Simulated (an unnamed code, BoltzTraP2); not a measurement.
## Band extrema and thermoelectric coefficients of BN

Aim: where do the bands of BN have their extrema, how heavy are electrons and holes, and what Seebeck coefficient follows?

Method: DFT LDA, scalar-relativistic, plane waves, PAW, in the unnamed code.

**1. The starting structure**

Symmetry: R3m, No. 160, trigonal system. Conventional cell: a = 2.502 Å, b = 2.502 Å, c = 10.119 Å, α = 90.00°, β = 90.00°, γ = 120.00°. Nearest to B lie 3 N at 1.44 Å. Nearest to N lie 3 B at 1.44 Å. Farther neighbours and most contacts between anions are not listed.

Coordinates:

```cif
data_structure
_symmetry_space_group_name_H-M 'P 1'
_symmetry_Int_Tables_number 1
_cell_length_a 3.6693
_cell_length_b 3.6693
_cell_length_c 3.6693
_cell_angle_alpha 39.872
_cell_angle_beta 39.872
_cell_angle_gamma 39.872
_cell_volume 18.29
loop_
_atom_site_label
_atom_site_type_symbol
_atom_site_fract_x
_atom_site_fract_y
_atom_site_fract_z
_atom_site_occupancy
B1 B 0.00033 0.00033 0.00033 1
N2 N 0.66724 0.66724 0.66724 1
```

**2. A first look on a coarse mesh**

A coarse mesh with broad smearing shows cheaply whether there is a gap and how far the cell is from rest. The later settings follow from it.

File input.yaml:

```yaml
crystal:
  lattice:
    - [1.251122, 0.722335, 3.372934]
    - [-1.251122, 0.722335, 3.372934]
    - [0.0, -1.444671, 3.372934]
  atoms:
    - { symbol: B, position: [0.000329, 0.000329, 0.000329] }
    - { symbol: "N", position: [0.667238, 0.667238, 0.667238] }
kpoints:
  mp_grid: { grid: [9, 9, 9] }
hamiltonian:
  xc: lda
scf:
  occupations: { method: gaussian, width: 0.1 }
output:
  forces: true
  stress: true
  eigenvalues: true
```

On the command line:

```bash
$ dft run input.yaml --threads 2 --pin off --max-ram 5120MiB --backend cpu --events-out ev --progress --plain --runs-dir out
```

Numbers of over 12 decimals in the logs are rounded to 6 here.

Log:

```text
basis.fft_grid_basis auto: the FFT boxes are laid along the combinations [[1, 0, -1], [0, 1, -1], [0, 0, 1]] of the cell's own vectors, 2.502, 2.502 and 3.669 Å long. The dense box has 18×18×25 points. Along the cell's own vectors, as sized, it would have 25×25×25, 1.93 times as many. Of the 6 symmetry operations that the crystal satisfies within crystal.symmetry.tolerance (time reversal apart; of a slab, those that  [...]
Engine: dft, aarch64-unknown-linux-gnu
Pseudopotentials: kind: paw
Pseudopotential: B, paw, valence charge 3, recommended cutoff 420 eV (normal), B.paw
Pseudopotential: N, paw, valence charge 5, recommended cutoff 420 eV (normal), N.paw
Functional definition: SPW92
  exchange = slater_x
  correlation = pw_c
Crystal: 2 atoms, lattice volume = 18.289 Å³
Basis set: ecut = 420 eV, 359 PW (Γ), FFT grids on a1−a3, a2−a3, a3
Bands: 8, of which v1, the nominal top of the filled ones, is band 4 counted from 1 (3 counted from 0)
Symmetry: 6 space group operations
Space group: R3m (ITA 160), of the structure as read, at distance tolerance 2.6e-5 Å
k-points: 85 of 729 (time reversal used)
Non-local potential: B, projectors of the file, l = 0: 2, l = 1: 2, l = 2: 1
Non-local potential: N, projectors of the file, l = 0: 2, l = 1: 2, l = 2: 1
PAW form: soft (Blöchl's): semilocal exchange-correlation on the pseudo side does not see the compensation charge
PAW frozen core: B, regenerated for the run's functional, and the local potential with it (the file was generated under x = pbe(κ = 0.804, μ = 0.219515), c = pbe(β = 0.066725))
PAW frozen core: N, regenerated for the run's functional, and the local potential with it (the file was generated under x = pbe(κ = 0.804, μ = 0.219515), c = pbe(β = 0.066725))
PAW one-centre angular grid: B, 110 points (default); XC on 64 Gauss nodes
PAW one-centre angular grid: N, 110 points (default); XC on 64 Gauss nodes
Initial density: superposition of atomic densities (neutral atoms: chi_scale 0, normalization atom), corrected by the library's trained network
Initial wavefunctions: pseudopotential atomic-orbital guess
Functional: x = slater, c = lda
SCF iter   1: F=—  HF=-526.345150 eV  |F-HF|=—  |Δ(HF+E_count)|=         —  Δρ=8.97e-3  dr2=1.33e-2  ethr=1.77e-3  ⟨swp⟩=3.9  Hψ=4421  notcnv=0
preconditioner: auto → none  [insulator: Δε(μ)=4.098 eV  Ē_g=18.277 eV  σ=0.100 eV  W_gap=1.00  n_scr=2 (ndim 8)  ℏωp=24.6 eV  f_vac=0.007  D(μ)=0.00/eV (n_scr^D=0)  ε∞_Penn≈2.8]
SCF iter   2: F=—  HF=-526.342216 eV  |F-HF|=—  |Δ(HF+E_count)|=   2.93e-3  Δρ=4.28e-3  dr2=1.56e-3  ethr=1.66e-4  ⟨swp⟩=1.6  Hψ=1455  notcnv=0
SCF iter   3: F=—  HF=-526.341773 eV  |F-HF|=—  |Δ(HF+E_count)|=   4.43e-4  Δρ=1.61e-3  dr2=1.97e-4  ethr=1.95e-5  ⟨swp⟩=2.7  Hψ=1081  notcnv=0
SCF iter   4: F=—  HF=-526.341729 eV  |F-HF|=—  |Δ(HF+E_count)|=   4.44e-5  Δρ=2.51e-4  dr2=5.34e-6  ethr=2.47e-6  ⟨swp⟩=1.0  Hψ=692  notcnv=0
SCF iter   5: F=—  HF=-526.341728 eV  |F-HF|=—  |Δ(HF+E_count)|=   1.36e-6  Δρ=2.73e-5  dr2=6.71e-8  ethr=6.68e-8  ⟨swp⟩=1.7  Hψ=863  notcnv=0
SCF iter   6: F=-526.341728 eV  HF=-526.341728 eV  |F-HF|=2.36e-9  |Δ(HF+E_count)|=   9.08e-9  Δρ=6.41e-6  dr2=3.45e-9  ethr=8.39e-10  ⟨swp⟩=2.9  Hψ=2970  notcnv=0
SCF 1 converged in 6 iterations: F = -526.341728 eV  dr2 = 3.45e-9
  greatest PAW one-centre occupation: 0.791 electrons in one spin orbital (limit 2), on the N atom at site 1 (counted from 0), in its partial waves of l = 0
SCF converged after 6 iterations
Free energy (F): -526.341728 eV
Harris-Foulkes:  -526.341728 eV  (|F-HF|=2.36e-9)
Internal energy: -526.341728 eV  (E = F + TS)
E sigma→0 (E₀):  -526.341728 eV
Fermi energy:    6.385218 eV
--- Per-component energies (eV) ---
  E_band       = -22.134261
  E_kinetic    = 182.857608
  E_local      = -355.497447  (includes V_loc(G=0)·N_el)
  E_nonlocal   = 59.853943
  E_hartree    = 114.247701
  E_xc         = -91.002020
  E_vxc        = -113.475849  (∫ρ·V_xc dr)
  E_paw        = -191.742454  (= ΣΔE_a)
  E_vpaw       = -24.367416  (= ΣTr[D̂ρ^β])
  E_aug_tail   = 0.000092  (compensation charges beyond the density's cutoff)
  E_ewald      = -245.185030
  E_core_change = 0.125878  (= ΣΔE_core)
  E_smearing   = -0.000000  (= −TS)
  E_closure    = 0.000000  (closes the sum)
  Σ components = -526.341728   (vs F -526.341728, Δ=0.00e0)
--- Forces (eV/Å), atoms counted from 1 ---
  atom   1  B      0.00000000    -0.00000000     0.00223236
  atom   2  N      0.00000000     0.00000000    -0.00230790
  max |Σ_I F_I| component: 7.55e-5 eV/Å
--- Stress (GPa, compression-positive) ---
       -5.893240       0.000000      -0.000000
        0.000000      -5.893240      -0.000000
       -0.000000      -0.000000      -0.947943
  P = ⅓ Tr σ = -4.2448 GPa (-42.448 kbar)
--- Band table (eV; the first three rows and the last of 85) ---
  k-point 0: bands = ["-13.2828", "0.0800", "2.9903", "2.9903", "9.1354", "15.8751", "15.8751", "17.2390"]
  k-point 1: bands = ["-13.0384", "0.3435", "2.0349", "2.5506", "9.6178", "15.7557", "16.4401", "16.9003"]
  k-point 2: bands = ["-12.3305", "-0.1486", "1.1222", "1.6150", "10.8222", "14.4280", "15.6233", "19.5165"]
  k-point 84: bands = ["-12.7735", "-1.6162", "2.0347", "2.5299", "13.9517", "15.5376", "16.8301", "17.3673"]
```

The job ended after 0.6 s (2 threads of Arm Neoverse V2, shared host; peak memory 0.23 GiB).

The column dr2 measures how far the density is from self-consistency, as an energy; F and HF (Harris–Foulkes) agree once it is small.

This step gave:

| Quantity | Value |
| --- | --- |
| free energy | -526.3417 eV |
| pressure | -4.245 GPa |
| energy per atom | -263.1709 eV |
| volume per atom | 9.145 Å³ |
| VBM k | 0, 0.3333, -0.3333 |
| CBM k | 0, 0.4444, -0.4444 |
| gap on the ground-state mesh | 4.207 eV |
| direct gap on the ground-state mesh | 4.564 eV |

The cell starts stretched (-4.2 GPa), and the mesh shows a gap of 4.21 eV.

**3. Relaxing the structure**

Band edges move by tens of meV for each per cent of volume, so cell and ions are relaxed before anything is read from the bands.

input.yaml, the sections that differ from step 2:

```yaml
kpoints:
  mp_grid: { grid: [12, 12, 12] }
scf:
  occupations: { method: gaussian, width: 0.02 }
relax:
  adjacent_minimum: "off"
  f_tol: 0.005
  max_steps: 80
  cell: { stress_tol: 0.05 }
# crystal, hamiltonian, output: as in step 2
```

Log:

```text
[...]
Crystal: 2 atoms, lattice volume = 18.289 Å³
Basis set: ecut = 420 eV, 359 PW (Γ), FFT grids on a1−a3, a2−a3, a3
Bands: 8, of which v1, the nominal top of the filled ones, is band 4 counted from 1 (3 counted from 0)
Symmetry: 6 space group operations
[...]
k-points: 189 of 1728 (time reversal used)
[...]
SCF iter   1: F=—  HF=-526.345120 eV  |F-HF|=—  |Δ(HF+E_count)|=         —  Δρ=8.97e-3  dr2=1.33e-2  ethr=1.77e-3  ⟨swp⟩=4.8  Hψ=10163  notcnv=0
[...]
SCF iter   6: F=-526.341698 eV  HF=-526.341698 eV  |F-HF|=5.17e-9  |Δ(HF+E_count)|=   8.46e-9  Δρ=1.16e-5  dr2=8.75e-9  ethr=9.46e-10  ⟨swp⟩=2.2  Hψ=5682  notcnv=0
SCF 1 converged in 6 iterations: F = -526.341698 eV  dr2 = 8.75e-9
[...]
relax step   1: F+E_penalty+E_count = -526.34169821 eV  Δ(F+E_penalty+E_count) = +0.000e0 eV  max|allowed force component| = 2.304e-3 eV/Å  Δτ_max = 0.0000 Å  P = -4.250 GPa  Ω = 18.289 Å³  (6 SCF iters, dr2 threshold 1.00e-7 eV, accepted)
Crystal: 2 atoms, lattice volume = 17.879 Å³
Basis set: ecut = 420 eV, 335 PW (Γ), FFT grids on a1−a3, a2−a3, a3
[...]
iter 1 solved again at ethr=4.64e-5 eV; its pass at ethr=3.10e-3 eV (dr2=3.71e-3 eV) is discarded
[...]
SCF iter   5: F=-526.348188 eV  HF=-526.348188 eV  |F-HF|=7.02e-9  |Δ(HF+E_count)|=   2.46e-7  Δρ=9.67e-6  dr2=1.06e-8  ethr=2.50e-9  ⟨swp⟩=5.3  Hψ=7628  notcnv=0
SCF 2 converged in 5 iterations: F = -526.348188 eV  dr2 = 1.06e-8
[...]
relax step   2: F+E_penalty+E_count = -526.34818767 eV  Δ(F+E_penalty+E_count) = -6.489e-3 eV  max|allowed force component| = 4.240e-3 eV/Å  Δτ_max = 0.0000 Å  P = -1.560 GPa  Ω = 17.879 Å³  energy of the carried Pulay correction = +2.072e-3 eV  (5 SCF iters, dr2 threshold 2.00e-7 eV, accepted)
Crystal: 2 atoms, lattice volume = 17.572 Å³
[...]
SCF iter   5: F=-526.350575 eV  HF=-526.350575 eV  |F-HF|=3.38e-9  |Δ(HF+E_count)|=   1.70e-7  Δρ=7.09e-6  dr2=5.39e-9  ethr=2.50e-9  ⟨swp⟩=5.1  Hψ=7570  notcnv=0
SCF 3 converged in 5 iterations: F = -526.350575 eV  dr2 = 5.39e-9
[...]
relax step   3: F+E_penalty+E_count = -526.35057543 eV  Δ(F+E_penalty+E_count) = -2.388e-3 eV  max|allowed force component| = 1.184e-3 eV/Å  Δτ_max = 0.0004 Å  P = +0.094 GPa  Ω = 17.572 Å³  energy of the carried Pulay correction = +3.668e-3 eV  (5 SCF iters, dr2 threshold 2.00e-7 eV, accepted)
[...]
relax step   4: F+E_penalty+E_count = -526.35060462 eV  Δ(F+E_penalty+E_count) = -2.919e-5 eV  max|allowed force component| = 7.720e-4 eV/Å  Δτ_max = 0.0001 Å  P = +0.017 GPa  Ω = 17.568 Å³  energy of the carried Pulay correction = +3.695e-3 eV  (2 SCF iters, dr2 threshold 5.82e-8 eV, accepted)
[...]
relax step   5: F+E_penalty+E_count = -526.34772341 eV  Δ(F+E_penalty+E_count) = +2.881e-3 eV  max|allowed force component| = 7.149e-4 eV/Å  Δτ_max = 0.0000 Å  P = -0.245 GPa  Ω = 17.568 Å³  stress off target by 4.09e-1 GPa  SCF on the basis re-selected at this cell (its energy is not comparable with the rows above)  (5 SCF iters)
[...]
relax step   6: F+E_penalty+E_count = -526.34897869 eV  Δ(F+E_penalty+E_count) = -1.255e-3 eV  max|allowed force component| = 3.300e-4 eV/Å  Δτ_max = 0.0003 Å  P = -0.036 GPa  Ω = 17.378 Å³  energy of the carried Pulay correction = +9.978e-4 eV  (5 SCF iters, dr2 threshold 2.00e-7 eV, accepted)
[...]
relax step   7: F+E_penalty+E_count = -526.34803578 eV  Δ(F+E_penalty+E_count) = +9.429e-4 eV  max|allowed force component| = 4.127e-4 eV/Å  Δτ_max = 0.0000 Å  P = -0.083 GPa  Ω = 17.378 Å³  stress off target by 1.42e-1 GPa  SCF on the basis re-selected at this cell (its energy is not comparable with the rows above)  (5 SCF iters)
[...]
relax step   8: F+E_penalty+E_count = -526.34843702 eV  Δ(F+E_penalty+E_count) = -4.012e-4 eV  max|allowed force component| = 4.118e-4 eV/Å  Δτ_max = 0.0001 Å  P = -0.001 GPa  Ω = 17.308 Å³  energy of the carried Pulay correction = +3.717e-4 eV  (4 SCF iters, dr2 threshold 5.05e-8 eV, accepted)
[...]
SCF iter   5: F=-526.348084 eV  HF=-526.348084 eV  |F-HF|=4.55e-13  |Δ(HF+E_count)|=  2.13e-11  Δρ=1.06e-7  dr2=6.25e-13  ethr=1.00e-12  ⟨swp⟩=5.3  Hψ=5365  notcnv=0
SCF 9 converged in 5 iterations: F = -526.348084 eV  dr2 = 6.25e-13
relax step   9: F+E_penalty+E_count = -526.34808412 eV  Δ(F+E_penalty+E_count) = +3.529e-4 eV  max|allowed force component| = 3.886e-4 eV/Å  Δτ_max = 0.0000 Å  P = -0.012 GPa  Ω = 17.308 Å³  stress off target by 3.10e-2 GPa  SCF on the basis re-selected at this cell (its energy is not comparable with the rows above)  (5 SCF iters)
[...]
SCF converged after 5 iterations
Free energy (F): -526.348084 eV
[...]
Internal energy: -526.348084 eV  (E = F + TS)
E sigma→0 (E₀):  -526.348084 eV
Fermi energy:    6.870052 eV
[...]
--- Forces (eV/Å), atoms counted from 1 ---
  atom   1  B      0.00000000     0.00000000    -0.00038855
  atom   2  N      0.00000000    -0.00000000     0.00038867
  max |Σ_I F_I| component: 1.25e-7 eV/Å
--- Stress (GPa, compression-positive) ---
       -0.002135       0.000000       0.000000
        0.000000      -0.002135       0.000000
        0.000000       0.000000      -0.031034
  P = ⅓ Tr σ = -0.0118 GPa (-0.118 kbar)
--- Band table (eV; the first three rows and the last of 189) ---
[...]
--- Relaxed structure (6 steps of the walk, 6 accepted, 3 SCFs on fresh bases) ---
  F+E_penalty+E_count = -526.34808412 eV   max|allowed force component| = 3.886e-4 eV/Å   (the final SCF, on the basis selected at the relaxed cell)
  cell:  # Å, volume = 17.3077 Å³
    - [1.244299, 0.718396, 3.227008]
    - [-1.244299, 0.718396, 3.227008]
    - [0, -1.436793, 3.227008]
  atoms:
    - { symbol: B, position: [0.000263366, 0.000263366, 0.000263366] }
    - { symbol: N, position: [0.667304, 0.667304, 0.667304] }
```

The job ended after 13 s (2 threads; peak memory 0.3 GiB).

Relaxation path:

```csv
step,energy less that of the first step (eV),largest force component (eV/Å),pressure (GPa),volume (Å³)
1,0.0000,0.0023,-4.25,18.29
2,-0.0065,0.0042,-1.56,17.88
3,-0.0089,0.0012,0.09,17.57
4,-0.0089,0.0008,0.02,17.57
5*,-0.0060,0.0007,-0.24,17.57
6,-0.0073,0.0003,-0.04,17.38
7*,-0.0063,0.0004,-0.08,17.38
8,-0.0067,0.0004,0.00,17.31
9*,-0.0064,0.0004,-0.01,17.31
```

Relaxation steps marked * repeat the geometry before them on a plane-wave basis chosen anew for their cell, so energy and pressure can jump there.

The run keeps the 6 symmetry operations that it works with, so distortions that break them were not tested.

```csv
"conventional cell, symmetrised",before,after,change
a (Å),2.502,2.489,-0.5 %
b (Å),2.502,2.489,-0.5 %
c (Å),10.119,9.681,-4.3 %
volume (Å³/atom),9.14,8.65,-5.4 %
```

The relaxed structure:

```xyz
2
Lattice="1.2443 0.7184 3.2270 -1.2443 0.7184 3.2270 0.0000 -1.4368 3.2270" Properties=species:S:1:pos:R:3 pbc="T T T"
B     0.0000    0.0000    0.0025
N     0.0000    0.0000    6.4602
```

Numbers from this step:

* free energy: -526.3481 eV
* pressure: -0.01177 GPa
* energy per atom: -263.1740 eV
* volume per atom: 8.654 Å³
* VBM k: 0, 0.25, -0.3333
* CBM k: 0, -0.5, -0.5
* gap on the ground-state mesh: 4.039 eV
* direct gap on the ground-state mesh: 4.614 eV

The relaxation ends with a largest force component of 3.9e-4 eV/Å and a pressure of -0.01 GPa.

**4. Tight relaxation**

The runs that follow take small differences, which need a base closer to rest than an ordinary relaxation gives.

input.yaml, the sections that differ from step 3:

```yaml
crystal:
  lattice:
    - [1.2442989851, 0.7183961946, 3.2270080147]
    - [-1.2442989851, 0.7183961946, 3.2270080147]
    - [0.0, -1.4367928675, 3.2270079082]
  atoms:
    - { symbol: B, position: [0.0002633663, 0.0002633663, 0.0002633663] }
    - { symbol: "N", position: [0.6673036337, 0.6673036337, 0.6673036337] }
scf:
  occupations: { method: fixed }
relax:
  adjacent_minimum: "off"
  f_tol: 0.001
  max_steps: 60
  cell: { stress_tol: 0.01 }
# kpoints, hamiltonian, output: as in step 3
```

Log:

```text
[...]
Crystal: 2 atoms, lattice volume = 17.308 Å³
Basis set: ecut = 420 eV, 311 PW (Γ), FFT grids on a1−a3, a2−a3, a3
Bands: 8, of which v1, the nominal top of the filled ones, is band 4 counted from 1 (3 counted from 0)
Symmetry: 6 space group operations
[...]
k-points: 189 of 1728 (time reversal used)
[...]
--- Band table (eV; the first three rows and the last of 189) ---
[...]
--- Relaxed structure (3 steps of the walk, 3 accepted, 2 SCFs on fresh bases) ---
[...]
cell:  # Å, volume = 17.2921 Å³
    - [1.244299, 0.718396, 3.224099]
    - [-1.244299, 0.718396, 3.224099]
    - [0, -1.436792, 3.224099]
  atoms:
    - { symbol: B, position: [0.00025949, 0.00025949, 0.00025949] }
    - { symbol: N, position: [0.667308, 0.667308, 0.667308] }
[key lines of the parts left out:]
SCF converged after 4 iterations
Free energy (F): -526.348077 eV
Fermi energy:    4.861470 eV
P = ⅓ Tr σ = -0.0030 GPa (-0.030 kbar)
```

Elapsed: 7.2 s, on 2 threads; peak memory 0.28 GiB; 14 s of CPU time.

Little changed from the start: no atom moved by 0.005 Å and no cell edge by 0.1 %.

This step gave:

* pressure: -0.003032 GPa
* volume per atom: 8.646 Å³
* gap on the ground-state mesh: 4.036 eV
* direct gap on the ground-state mesh: 4.615 eV

(Part 1 of 3 ends here.)

[Launcher and loader lines and one remark on files are left out of these logs.]

[Logs are printed without paths, hosts, clocks, repeated set-up lines and the standing remarks that a program may print on its own settings, such as how far it seeks lower states.]

[Hosts, paths, dates, database ids (printed as entryN), source tags and the programs' standing remarks are cut or masked in the printed files.]
